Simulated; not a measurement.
## How the smearing shapes the phonons of LuAs (Fm-3m)

Aim: see how the phonons of LuAs (Fm-3m) along the first symmetry line respond to the electronic smearing.

Main program and level: unnamed code; DFT PBEsol, scalar-relativistic, plane waves, PAW; PAW set soft_1.

## (1) Starting point

The structure is cubic, space group Fm-3m (No. 225). The conventional cell has a = 5.676 Å, b = 5.676 Å, c = 5.676 Å, α = 90.00°, β = 90.00°, γ = 90.00°. Nearest to Lu lie 6 As at 2.84 Å. Nearest to As lie 6 Lu at 2.84 Å. Farther neighbours are not listed.

Structure file:

```cif
data_structure
_symmetry_space_group_name_H-M 'Fm-3m'
_symmetry_Int_Tables_number 225
_cell_length_a 5.6764
_cell_length_b 5.6764
_cell_length_c 5.6764
_cell_angle_alpha 90.000
_cell_angle_beta 90.000
_cell_angle_gamma 90.000
_cell_volume 182.90
loop_
_atom_site_label
_atom_site_type_symbol
_atom_site_symmetry_multiplicity
_atom_site_Wyckoff_symbol
_atom_site_fract_x
_atom_site_fract_y
_atom_site_fract_z
_atom_site_occupancy
Lu1 Lu 4 b 0.50000 0.00000 0.00000 1
As1 As 4 a 0.00000 0.00000 0.00000 1
```

## (2) Relaxation

Lattice constant and positions set the bands and the force constants, so the cell is relaxed first.

input.yaml reads:

```yaml
crystal:
  lattice:
    - [0.0, 2.838190747, 2.838190747]
    - [2.838190747, 0.0, 2.838190747]
    - [2.838190747, 2.838190747, 0.0]
  atoms:
    - { symbol: Lu, position: [0.5, 0.5, 0.5] }
    - { symbol: As, position: [0.0, 0.0, 0.0] }
kpoints:
  mp_grid: { grid: [10, 10, 10] }
hamiltonian:
  xc: pbesol
  pseudopotentials: { kind: paw, paw: { folder: soft_1 }, xc_functional: pbe }
scf:
  occupations: { method: gaussian, width: 0.1 }
output:
  forces: true
  stress: true
  eigenvalues: true
relax:
  adjacent_minimum: "off"
  f_tol: 0.005
  max_steps: 80
  cell: { stress_tol: 0.05 }
```

The run is started by

```bash
dft run input.yaml --threads 4 --pin off --max-ram 12288MiB --backend cpu --events-out ev --progress --plain --runs-dir out
```

Numbers of over 12 decimals in the logs are rounded to 6 here.

Output:

```text
[the first part of the log is left out]
  E_xc         = -278.634811
  E_vxc        = -328.915367  (∫ρ·V_xc dr)
  E_paw        = -9271.180738  (= ΣΔE_a)
  E_vpaw       = 162.920071  (= ΣTr[D̂ρ^β])
  E_aug_tail   = -0.000023  (compensation charges beyond the density's cutoff)
  E_ewald      = -6051.172200
  E_core_change = 2.158315  (= ΣΔE_core)
  E_smearing   = -0.002464  (= −TS)
  E_closure    = 0.000000  (closes the sum)
  Σ components = -19428.067069   (vs F -19428.067069, Δ=0.00e0)
--- Forces (eV/Å), atoms counted from 1 ---
  atom   1  Lu     0.00000000     0.00000000     0.00000000
  atom   2  As     0.00000000    -0.00000000    -0.00000000
  max |Σ_I F_I| component: 6.79e-29 eV/Å
--- Stress (GPa, compression-positive) ---
       -0.011045       0.000000      -0.000000
        0.000000      -0.011045      -0.000000
       -0.000000       0.000000      -0.011045
  P = ⅓ Tr σ = -0.0110 GPa (-0.110 kbar)
--- Band table (eV; the first three rows and the last of 47) ---
  k-point 0: bands = ["-42.2690", "-20.9467", "-20.9467", "-20.9291", "-20.9291", "-20.9291", "-12.9036", "-12.9036", "-12.9036", "1.9012", "8.8965", "8.8965", "8.8965", "8.9399", "8.9907", "8.9907", "8.9907", "14.3695", "14.3695", "14.3695", "15.1308", "15.1308", "15.1308", "16.0981"]
  k-point 1: bands = ["-42.2686", "-20.9469", "-20.9469", "-20.9290", "-20.9290", "-20.9290", "-12.9194", "-12.9043", "-12.9043", "2.0343", "8.8915", "8.9021", "8.9021", "8.9420", "8.9870", "8.9870", "8.9908", "13.1703", "13.6827", "13.6827", "15.3915", "15.3915", "15.5005", "16.8918"]
  k-point 2: bands = ["-42.2675", "-20.9475", "-20.9475", "-20.9290", "-20.9287", "-20.9287", "-12.9606", "-12.9063", "-12.9063", "2.4107", "8.8763", "8.9183", "8.9183", "8.9478", "8.9780", "8.9780", "8.9912", "11.5443", "12.7778", "12.7778", "15.6978", "15.8879", "15.8879", "18.3669"]
  k-point 46: bands = ["-42.2633", "-20.9476", "-20.9458", "-20.9288", "-20.9279", "-20.9268", "-13.0103", "-12.9855", "-12.9575", "3.5550", "8.9151", "8.9383", "8.9526", "8.9676", "8.9691", "8.9767", "8.9875", "10.6122", "11.0280", "11.0802", "15.9163", "17.1049", "17.5045", "18.8904"]
--- Relaxed structure (4 steps of the walk, 3 accepted, 1 SCFs on fresh bases) ---
  F+E_penalty+E_count = -19428.06706898 eV   max|allowed force component| = 3.336e-29 eV/Å   (the final SCF, on the basis selected at the relaxed cell)
  cell:  # Å, volume = 44.1240 Å³
    - [0, 2.804670, 2.804670]
    - [2.804670, 0, 2.804670]
    - [2.804670, 2.804670, 0.0]
  atoms:
    - { symbol: Lu, position: [0.5, 0.5, 0.5] }
    - { symbol: As, position: [0, 0, 0] }
```

The job ended after 4.7 s (4 threads of Arm Neoverse V2, shared host; peak memory 0.46 GiB).

Step by step:

```csv
step,energy less that of the first step (eV),largest force component (eV/Å),pressure (GPa),volume (Å³)
1,0.0000,0.0000,-2.83,45.73
2,0.0034,0.0000,3.66,42.41
3,-0.0150,0.0000,-0.18,44.22
4,-0.0150,0.0000,0.00,44.12
5,-0.0146,0.0000,-0.01,44.12
```

The log counts 1 steps on a newly chosen plane-wave basis, not all of them marked here; energy and pressure can jump at such steps. Relaxation step 2 was tried and not accepted.

```csv
"conventional cell, symmetrised",before,after,change
a (Å),5.676,5.609,-1.2 %
b (Å),5.676,5.609,-1.2 %
c (Å),5.676,5.609,-1.2 %
volume (Å³/atom),22.86,22.06,-3.5 %
```

Final coordinates:

```xyz
2
Lattice="0.0000 2.8047 2.8047 2.8047 0.0000 2.8047 2.8047 2.8047 0.0000" Properties=species:S:1:pos:R:3 pbc="T T T"
Lu    2.8047    2.8047    2.8047
As    0.0000    0.0000    0.0000
```

Numbers from this step:

```
pressure          : -0.01104 GPa
volume per atom   : 22.06 Å³/atom
metallic on mesh  : yes
gap on the k-mesh : 0 eV
```

The largest force is now zero by symmetry and the largest stress component 0.011 GPa, small enough for phonons.

## (3) Wavevectors along a line: Fermi–Dirac smearing of 0.1 eV

The smearing blurs the Fermi surface that screens the phonons; a Fermi–Dirac width is an electronic temperature.

input.yaml reads:

```yaml
crystal:
  lattice:
    - [0.0, 2.8046696297, 2.8046696297]
    - [2.8046696297, 0.0, 2.8046696297]
    - [2.8046696297, 2.8046696297, 0.0]
  atoms:
    - { symbol: Lu, position: [0.5, 0.5, 0.5] }
    - { symbol: As, position: [0.0, 0.0, 0.0] }
kpoints:
  mp_grid: { grid: [16, 16, 16] }
hamiltonian:
  xc: pbesol
  pseudopotentials: { kind: paw, paw: { folder: soft_1 }, xc_functional: pbe }
scf:
  occupations: { method: fermi_dirac, width: 0.1 }
output:
  eigenvalues: true
phonons:
  method: dfpt
  qpoints:
    - [0, 0, 0]
    - [0.0625, 0.0, 0.0625]
    - [0.1875, 0.0, 0.1875]
    - [0.3125, 0.0, 0.3125]
    - [0.4375, 0.0, 0.4375]
```

Output:

```text
[...]
Crystal: 2 atoms, lattice volume = 44.124 Å³
Basis set: ecut = 420 eV, 869 PW (Γ), exchange–correlation on 54×54×54 points (8 copies of the dense FFT grid, shifted against one another)
Bands: 24, of which v1, the nominal top of the filled ones, is band 20 counted from 1 (19 counted from 0)
Symmetry: 48 space group operations
k-points: 145 of 4096
[...]
SCF iter   1: F=—  HF=-19428.709558 eV  |F-HF|=—  |Δ(HF+E_count)|=         —  Δρ=6.10e-2  dr2=1.76e0  ethr=3.10e-3  ⟨swp⟩=5.1  Hψ=17017  notcnv=0
[...]
SCF iter  13: F=-19428.071245 eV  HF=-19428.071245 eV  |F-HF|=0.00e0  |Δ(HF+E_count)|=  2.18e-11  Δρ=1.45e-7  dr2=5.70e-12  ethr=1.00e-12  ⟨swp⟩=8.4  Hψ=24741  notcnv=0
the search or the solves at the SCF's close seem to have found levels that the self-consistency loop had missed (the run counts 1). By its estimate they hold under 1e-12 electrons; where the run keeps them, the occupations were computed again with them
SCF 1 converged in 13 iterations: F = -19428.071245 eV  dr2 = 5.70e-12
[...]
NSCF: frozen V_eff on 145 k-points
[...]
DFPT response loops at q = (0, 0, 0) (fractional): preconditioner auto → Kerker (q_TF=auto, 2.684 Å⁻¹) (partly filled bands, converged f_vac=0.000); β = 1.00, the filter's whole step (`scf.mixing.beta` (0.50) is not read by the response loops under this deck's `scf.mixing.preconditioner`; to damp them name `kerker` or `kerker_dos`, under which they read `scf.mixing.beta`, and type it under 1.00, their step now; both keys bind the ground state too); Broyden in place of MSR1
[...]
SCF converged after 13 iterations
Free energy (F): -19428.071245 eV
[...]
Internal energy: -19428.062873 eV  (E = F + TS)
E sigma→0 (E₀):  -19428.067059 eV
Entropy (-TS):   -0.008372 eV (-4.186 meV/atom)
Fermi energy:    13.639342 eV
[...]
--- Band table (eV; the first three rows and the last of 145) ---
  k-point 0: bands = [... 16 lower, 8.9907, 14.3697, 14.3697, 14.3697, 15.1308, 15.1308, 15.1308, 16.0982]
  k-point 1: bands = [... 16 lower, 8.9908, 13.7575, 14.0283, 14.0283, 15.2629, 15.2629, 15.3800, 16.4517]
  k-point 2: bands = [... 16 lower, 8.9910, 12.7613, 13.4460, 13.4460, 15.4926, 15.4926, 15.5548, 17.2318]
  k-point 144: bands = [... 16 lower, 8.9904, 10.8133, 10.8133, 10.8870, 16.7398, 16.7398, 17.1192, 18.8915]
--- Phonons (Γ-DFPT): 2 representative perturbations + reference (Σ response iterations 6) ---
  ASR residual: 8.101e-5 → 0.000e0 eV/Å²; symmetrization residual: 4.677e-6 eV/Å²
  ASR residual per site (eV/Å²): 8.10e-5 6.25e-6
  Γ frequencies (cm⁻¹): 0.00 0.00 0.00 176.83 176.83 176.83
  non-analytic LO–TO correction: not included (Born effective charges unavailable; polar crystals: no LO–TO splitting at Γ)
--- Phonons (arbitrary-q DFPT): 5 explicit q-points ---
  q = [0, 0, 0] (of the zone-centre solve; hermiticity 1.55e-6, symmetrization 6.64e-12): 0.00 0.00 0.00 176.83 176.83 176.83
  q = [0.0625, 0, 0.0625] (4 solved perturbations in 3616 linear systems a pass and spin channel, the states on 1160 of 4096 k-point pairs; hermiticity 1.20e-6, symmetrization 2.71e-11): 15.65 15.65 34.61 176.95 176.97 176.97
[...]
sum rule: each row above includes the acoustic sum rule's correction from the zone centre's row sums; it moved no ω² by more than (0.35 cm⁻¹)²
```

It took 7 min on 4 threads; peak memory 3.2 GiB.

Each wavevector solved by linear response. Table of frequency by |q| along the line:

```csv
|q| along the line (Å⁻¹),mode 1 = mode 2 (cm⁻¹),mode 3 (cm⁻¹),mode 4 = mode 5 (cm⁻¹),mode 6 (cm⁻¹)
0.000,0,0,177,177
0.140,15.7,34.6,177,177
0.420,42.0,92.5,180,191
0.700,61.0,115,181,188
0.980,71.2,93.8,177,196
```

## (4) Wavevectors along a line: Fermi–Dirac smearing of 0.25 eV

The smearing blurs the Fermi surface that screens the phonons; a Fermi–Dirac width is an electronic temperature.

input.yaml, as its differences from that of step 3:

```diff
@@ -14,3 +14,3 @@
 scf:
-  occupations: { method: fermi_dirac, width: 0.1 }
+  occupations: { method: fermi_dirac, width: 0.25 }
 output:
```

Wider smearing eases the sum over k-points of a metal but moves the result away from its zero-temperature value.

Output:

```text
band count auto-derived: 26 (N_el = 40.0; filled up to band 20; 24 by the electrons, moments and atoms)
[...]
Crystal: 2 atoms, lattice volume = 44.124 Å³
Basis set: ecut = 420 eV, 869 PW (Γ), exchange–correlation on 54×54×54 points (8 copies of the dense FFT grid, shifted against one another)
Bands: 26, of which v1, the nominal top of the filled ones, is band 20 counted from 1 (19 counted from 0)
[... 1 set-up line as in the run before ...]
k-points: 145 of 4096
[...]
SCF iter   1: F=—  HF=-19428.742559 eV  |F-HF|=—  |Δ(HF+E_count)|=         —  Δρ=6.10e-2  dr2=1.78e0  ethr=3.10e-3  ⟨swp⟩=5.4  Hψ=18122  notcnv=0
[...]
SCF iter  13: F=-19428.096875 eV  HF=-19428.096875 eV  |F-HF|=7.28e-12  |Δ(HF+E_count)|=  2.91e-11  Δρ=1.64e-7  dr2=7.20e-12  ethr=1.00e-12  ⟨swp⟩=8.7  Hψ=25875  notcnv=0
SCF 1 converged in 13 iterations: F = -19428.096875 eV  dr2 = 7.20e-12
[...]
SCF converged after 13 iterations
Free energy (F): -19428.096875 eV
[...]
Internal energy: -19428.025897 eV  (E = F + TS)
E sigma→0 (E₀):  -19428.061386 eV
Entropy (-TS):   -0.070978 eV (-35.489 meV/atom)
Fermi energy:    13.659947 eV
[...]
--- Band table (eV; the first three rows and the last of 145) ---
  k-point 0: bands = [... 16 lower, 8.9956, 14.3616, 14.3616, 14.3616, 15.1326, 15.1326, 15.1326, 16.0996, ... 2 higher]
  k-point 1: bands = [... 16 lower, 8.9956, 13.7516, 14.0220, 14.0220, 15.2642, 15.2642, 15.3801, 16.4519, ... 2 higher]
  k-point 2: bands = [... 16 lower, 8.9958, 12.7562, 13.4408, 13.4408, 15.4941, 15.4941, 15.5546, 17.2308, ... 2 higher]
  k-point 144: bands = [... 16 lower, 8.9949, 10.8096, 10.8096, 10.8830, 16.7398, 16.7398, 17.1199, 18.8957, ... 2 higher]
[...]
ASR residual: 2.703e-4 → 0.000e0 eV/Å²; symmetrization residual: 3.328e-6 eV/Å²
  ASR residual per site (eV/Å²): 2.70e-4 7.50e-6
  Γ frequencies (cm⁻¹): 0.00 0.00 0.00 178.42 178.42 178.42
[...]
--- Phonons (arbitrary-q DFPT): 5 explicit q-points ---
[...]
```

Elapsed: 7.4 min, on 4 threads; peak memory 3.3 GiB.

Each wavevector solved by linear response. Frequency against |q| along the line:

```csv
|q| along the line (Å⁻¹),mode 1 = mode 2 (cm⁻¹),mode 3 (cm⁻¹),mode 4 = mode 5 (cm⁻¹),mode 6 (cm⁻¹)
0.000,0,0,178,178
0.140,15.4,34.6,179,179
0.420,41.5,91.5,181,187
0.700,60.4,113,183,186
0.980,70.5,92.5,182,196
```

Against step 3 (now smearing width 0.25 eV), the free energy moves by -12.8 meV an atom.

## (5) Wavevectors along a line: Fermi–Dirac smearing of 0.04 eV

The smearing blurs the Fermi surface that screens the phonons; a Fermi–Dirac width is an electronic temperature.

input.yaml, as its differences from that of step 4:

```diff
@@ -14,3 +14,3 @@
 scf:
-  occupations: { method: fermi_dirac, width: 0.25 }
+  occupations: { method: fermi_dirac, width: 0.04 }
 output:
```

Narrower smearing comes nearer the zero-temperature value but asks more of the mesh.

Output:

```text
[...]
Crystal: 2 atoms, lattice volume = 44.124 Å³
Basis set: ecut = 420 eV, 869 PW (Γ), exchange–correlation on 54×54×54 points (8 copies of the dense FFT grid, shifted against one another)
Bands: 24, of which v1, the nominal top of the filled ones, is band 20 counted from 1 (19 counted from 0)
[... 1 set-up line as in the run before ...]
k-points: 145 of 4096
[...]
SCF iter   1: F=—  HF=-19428.705229 eV  |F-HF|=—  |Δ(HF+E_count)|=         —  Δρ=6.10e-2  dr2=1.76e0  ethr=3.10e-3  ⟨swp⟩=5.1  Hψ=17115  notcnv=0
[...]
SCF iter  14: F=-19428.067710 eV  HF=-19428.067710 eV  |F-HF|=3.64e-12  |Δ(HF+E_count)|=  7.28e-12  Δρ=2.85e-8  dr2=2.10e-13  ethr=1.00e-12  ⟨swp⟩=7.4  Hψ=20609  notcnv=0
[...]
SCF 1 converged in 14 iterations: F = -19428.067710 eV  dr2 = 2.10e-13
[...]
SCF converged after 14 iterations
Free energy (F): -19428.067710 eV
[...]
Internal energy: -19428.066351 eV  (E = F + TS)
E sigma→0 (E₀):  -19428.067031 eV
Entropy (-TS):   -0.001359 eV (-0.679 meV/atom)
Fermi energy:    13.637683 eV
[...]
--- Band table (eV; the first three rows and the last of 145) ---
  k-point 0: bands = [... 16 lower, 8.9902, 14.3710, 14.3710, 14.3710, 15.1307, 15.1307, 15.1307, 16.0981]
  k-point 1: bands = [... 16 lower, 8.9903, 13.7584, 14.0293, 14.0293, 15.2628, 15.2628, 15.3801, 16.4518]
  k-point 2: bands = [... 16 lower, 8.9905, 12.7621, 13.4469, 13.4469, 15.4924, 15.4924, 15.5549, 17.2321]
  k-point 144: bands = [... 16 lower, 8.9900, 10.8138, 10.8138, 10.8877, 16.7399, 16.7399, 17.1192, 18.8910]
[...]
ASR residual: 1.318e-6 → 0.000e0 eV/Å²; symmetrization residual: 4.639e-6 eV/Å²
  ASR residual per site (eV/Å²): 1.32e-6 3.90e-7
  Γ frequencies (cm⁻¹): 0.00 0.00 0.00 176.62 176.62 176.62
[...]
--- Phonons (arbitrary-q DFPT): 5 explicit q-points ---
[...]
```

Elapsed: 7 min, on 4 threads; peak memory 3.2 GiB.

Each wavevector solved by linear response. The frequency by |q| along the line:

```csv
|q| along the line (Å⁻¹),mode 1 = mode 2 (cm⁻¹),mode 3 (cm⁻¹),mode 4 (cm⁻¹),mode 5 (cm⁻¹),mode 6 (cm⁻¹)
0.000,0,0,177,177,177
0.140,15.6,34.7,176,176,176
0.420,42.1,92.7,180,180,191
0.700,61.0,115,181,181,188
0.980,71.4,93.9,175,175,197
```

Against step 3 (now smearing width 0.04 eV), the free energy moves by +1.8 meV an atom.

## (6) Wavevectors along a line: Methfessel–Paxton smearing of 0.2 eV

The smearing blurs the Fermi surface that screens the phonons; a Methfessel–Paxton width blurs it less than a thermal one.

input.yaml, as its differences from that of step 5:

```diff
@@ -14,3 +14,3 @@
 scf:
-  occupations: { method: fermi_dirac, width: 0.04 }
+  occupations: { method: methfessel_paxton, width: 0.2 }
 output:
```

Output:

```text
[...]
Crystal: 2 atoms, lattice volume = 44.124 Å³
Basis set: ecut = 420 eV, 869 PW (Γ), exchange–correlation on 54×54×54 points (8 copies of the dense FFT grid, shifted against one another)
Bands: 24, of which v1, the nominal top of the filled ones, is band 20 counted from 1 (19 counted from 0)
[... 1 set-up line as in the run before ...]
k-points: 145 of 4096
[...]
SCF iter   1: F=—  HF=-19428.704399 eV  |F-HF|=—  |Δ(HF+E_count)|=         —  Δρ=6.10e-2  dr2=1.76e0  ethr=3.10e-3  ⟨swp⟩=5.3  Hψ=16798  notcnv=0
[...]
SCF iter  13: F=-19428.067078 eV  HF=-19428.067078 eV  |F-HF|=0.00e0  |Δ(HF+E_count)|=  1.46e-11  S|Δr|=    0.00e0  Δρ=1.11e-7  dr2=3.13e-12  ethr=1.00e-12  ⟨swp⟩=8.5  Hψ=24670  notcnv=0
[...]
SCF 1 converged in 13 iterations: F = -19428.067078 eV  dr2 = 3.13e-12
[...]
SCF converged after 13 iterations
Stability not checked: this state was not tested for a lower state beside it, because cold or Methfessel-Paxton smearing, or corrected tetrahedra, fill the levels in a way that the test cannot read (fill_not_monotonic; see scf.lower_state_search)
Free energy (F): -19428.067078 eV
[...]
Internal energy: -19428.066812 eV  (E = F + TS)
E sigma→0 (E₀):  -19428.067012 eV
Entropy (-TS):   -0.000267 eV (-0.133 meV/atom)
Fermi energy:    13.640831 eV
[...]
--- Band table (eV; the first three rows and the last of 145) ---
  k-point 0: bands = [... 16 lower, 8.9901, 14.3710, 14.3710, 14.3710, 15.1306, 15.1306, 15.1306, 16.0981]
  k-point 1: bands = [... 16 lower, 8.9902, 13.7585, 14.0294, 14.0294, 15.2628, 15.2628, 15.3801, 16.4517]
  k-point 2: bands = [... 16 lower, 8.9904, 12.7621, 13.4469, 13.4469, 15.4924, 15.4924, 15.5549, 17.2321]
  k-point 144: bands = [... 16 lower, 8.9899, 10.8139, 10.8139, 10.8877, 16.7399, 16.7399, 17.1192, 18.8910]
[...]
ASR residual: 7.715e-5 → 0.000e0 eV/Å²; symmetrization residual: 4.659e-6 eV/Å²
  ASR residual per site (eV/Å²): 7.72e-5 1.78e-6
  Γ frequencies (cm⁻¹): 0.00 0.00 0.00 176.70 176.70 176.70
[...]
--- Phonons (arbitrary-q DFPT): 5 explicit q-points ---
[...]
```

Run time: 7 min. Hardware: 4 threads; peak memory 3.2 GiB.

Each wavevector solved by linear response. Frequency against |q| along the line:

```csv
|q| along the line (Å⁻¹),mode 1 = mode 2 (cm⁻¹),mode 3 (cm⁻¹),mode 4 (cm⁻¹),mode 5 (cm⁻¹),mode 6 (cm⁻¹)
0.000,0,0,177,177,177
0.140,15.7,34.6,176,176,176
0.420,42.1,92.7,180,180,191
0.700,61.0,115,181,181,188
0.980,71.3,93.9,174,174,197
```

Against step 3 (now occupations Methfessel-Paxton and smearing width 0.2 eV), the free energy moves by +2.1 meV an atom.

## (7) Smearing and the soft branch

Table of lowest frequency by |q| along the line:

```csv
|q| along the line (Å⁻¹),"fermi dirac 0.1 eV, k 16x16x16 (cm⁻¹)","fermi dirac 0.25 eV, k 16x16x16 (cm⁻¹)","fermi dirac 0.04 eV, k 16x16x16 (cm⁻¹)","methfessel paxton 0.2 eV, k 16x16x16 (cm⁻¹)"
0.000,0,0,0,0
0.140,15.7,15.4,15.6,15.7
0.420,42.0,41.5,42.1,42.1
0.700,61.0,60.4,61.0,61.0
0.980,71.2,70.5,71.4,71.3
```

## (8) Summary of results

```json
{
 "phonon run of the rows without a label of their own": "PBEsol, k 16×16×16",
 "lowest branch at the last solved point, Fermi–Dirac 0.1 eV": "71.2 cm⁻¹ at |q| = 0.980 Å⁻¹",
 "lowest branch at the last solved point, Fermi–Dirac 0.25 eV": "70.5 cm⁻¹ at |q| = 0.980 Å⁻¹",
 "lowest branch at the last solved point, Fermi–Dirac 0.04 eV": "71.4 cm⁻¹ at |q| = 0.980 Å⁻¹",
 "lowest branch at the last solved point, Methfessel–Paxton 0.2 eV": "71.3 cm⁻¹ at |q| = 0.980 Å⁻¹"
}
```

In words: No branch softens by more than 4 % of the top frequency as the smearing narrows, so no anomaly that hangs on the smearing shows at these points. The line holds 5 wavevectors, so a narrow dip between them would be missed. Between Fermi–Dirac 0.25 eV and Fermi–Dirac 0.04 eV the largest change, with modes counted by rank of frequency, is in mode 4 at |q| = 0.980 Å⁻¹, from 182 to 175 cm⁻¹. Where branches cross, a count by rank can hide a softening. At the narrowest width the k mesh may not resolve the Fermi surface, so part of the change can be mesh noise. The PAW files were made for PBE; under other functionals the run regenerates their frozen core.

[Logs are printed without paths, hosts, clocks, repeated set-up lines and the standing remarks that a program may print on its own settings, such as how far it seeks lower states.]

[Hosts, paths, dates, database ids (printed as entryN), source tags and the programs' standing remarks are cut or masked in the printed files.]
